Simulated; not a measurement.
Records of electronic-structure calculations.

```xyz
4
Lattice="0.000 3.035 3.035 3.035 0.000 3.035 3.035 3.035 0.000" Properties=species:S:1:pos:R:3 pbc="T T T" subject="AlRu3 (model structure): optical spectrum from first principles" method="DFT, PBE, plane-wave PAW, default files, scalar-relativistic, independent-particle optical response without local fields (and 2 further levels or steps)" program="unnamed code" settings_of_one_run="response mesh 11×11×11, line width 0.15 eV, carrier damping 0.03 eV, cutoff 420 eV, Fermi-Dirac occupations, smearing width 0.1 eV, geometry relaxed" cost="3 runs, 86 s in all on 2 threads of Arm Neoverse V2, shared host (the runs of this entry)" notes="The structure was built from a prototype and need not be the compound’s stable phase. The program’s warnings: optics on partly filled bands. The Fermi-Dirac width of 0.1 eV acts as an electron temperature of 1200 K in the carriers’ term. In the base run ε includes the program’s bounded estimate of what the bands above those summed add. Along x the bare Drude plasma energy is 3.2 eV; Re ε first rises through zero at 0.60 eV, far lower, because interband transitions screen the carriers. Im ε is 53 there, so the loss peak at that energy is weak." gap_on_the_path="0 eV" main_peak_of_the_optical_conductivity_above_1_ev_first_axis="2.48 eV" drude_plasma_energy_first_axis="3.16 eV"
Ru    4.553    4.553    4.553
Ru    1.518    1.518    1.518
Ru    3.035    3.035    3.035
Al    0.000    0.000    0.000
```

[Logs are printed without paths, hosts, clocks, repeated set-up lines and the standing remarks that a program may print on its own settings, such as how far it seeks lower states.]

[Hosts, paths, dates, database ids (printed as entryN), source tags and the programs' standing remarks are cut or masked in the printed files.]
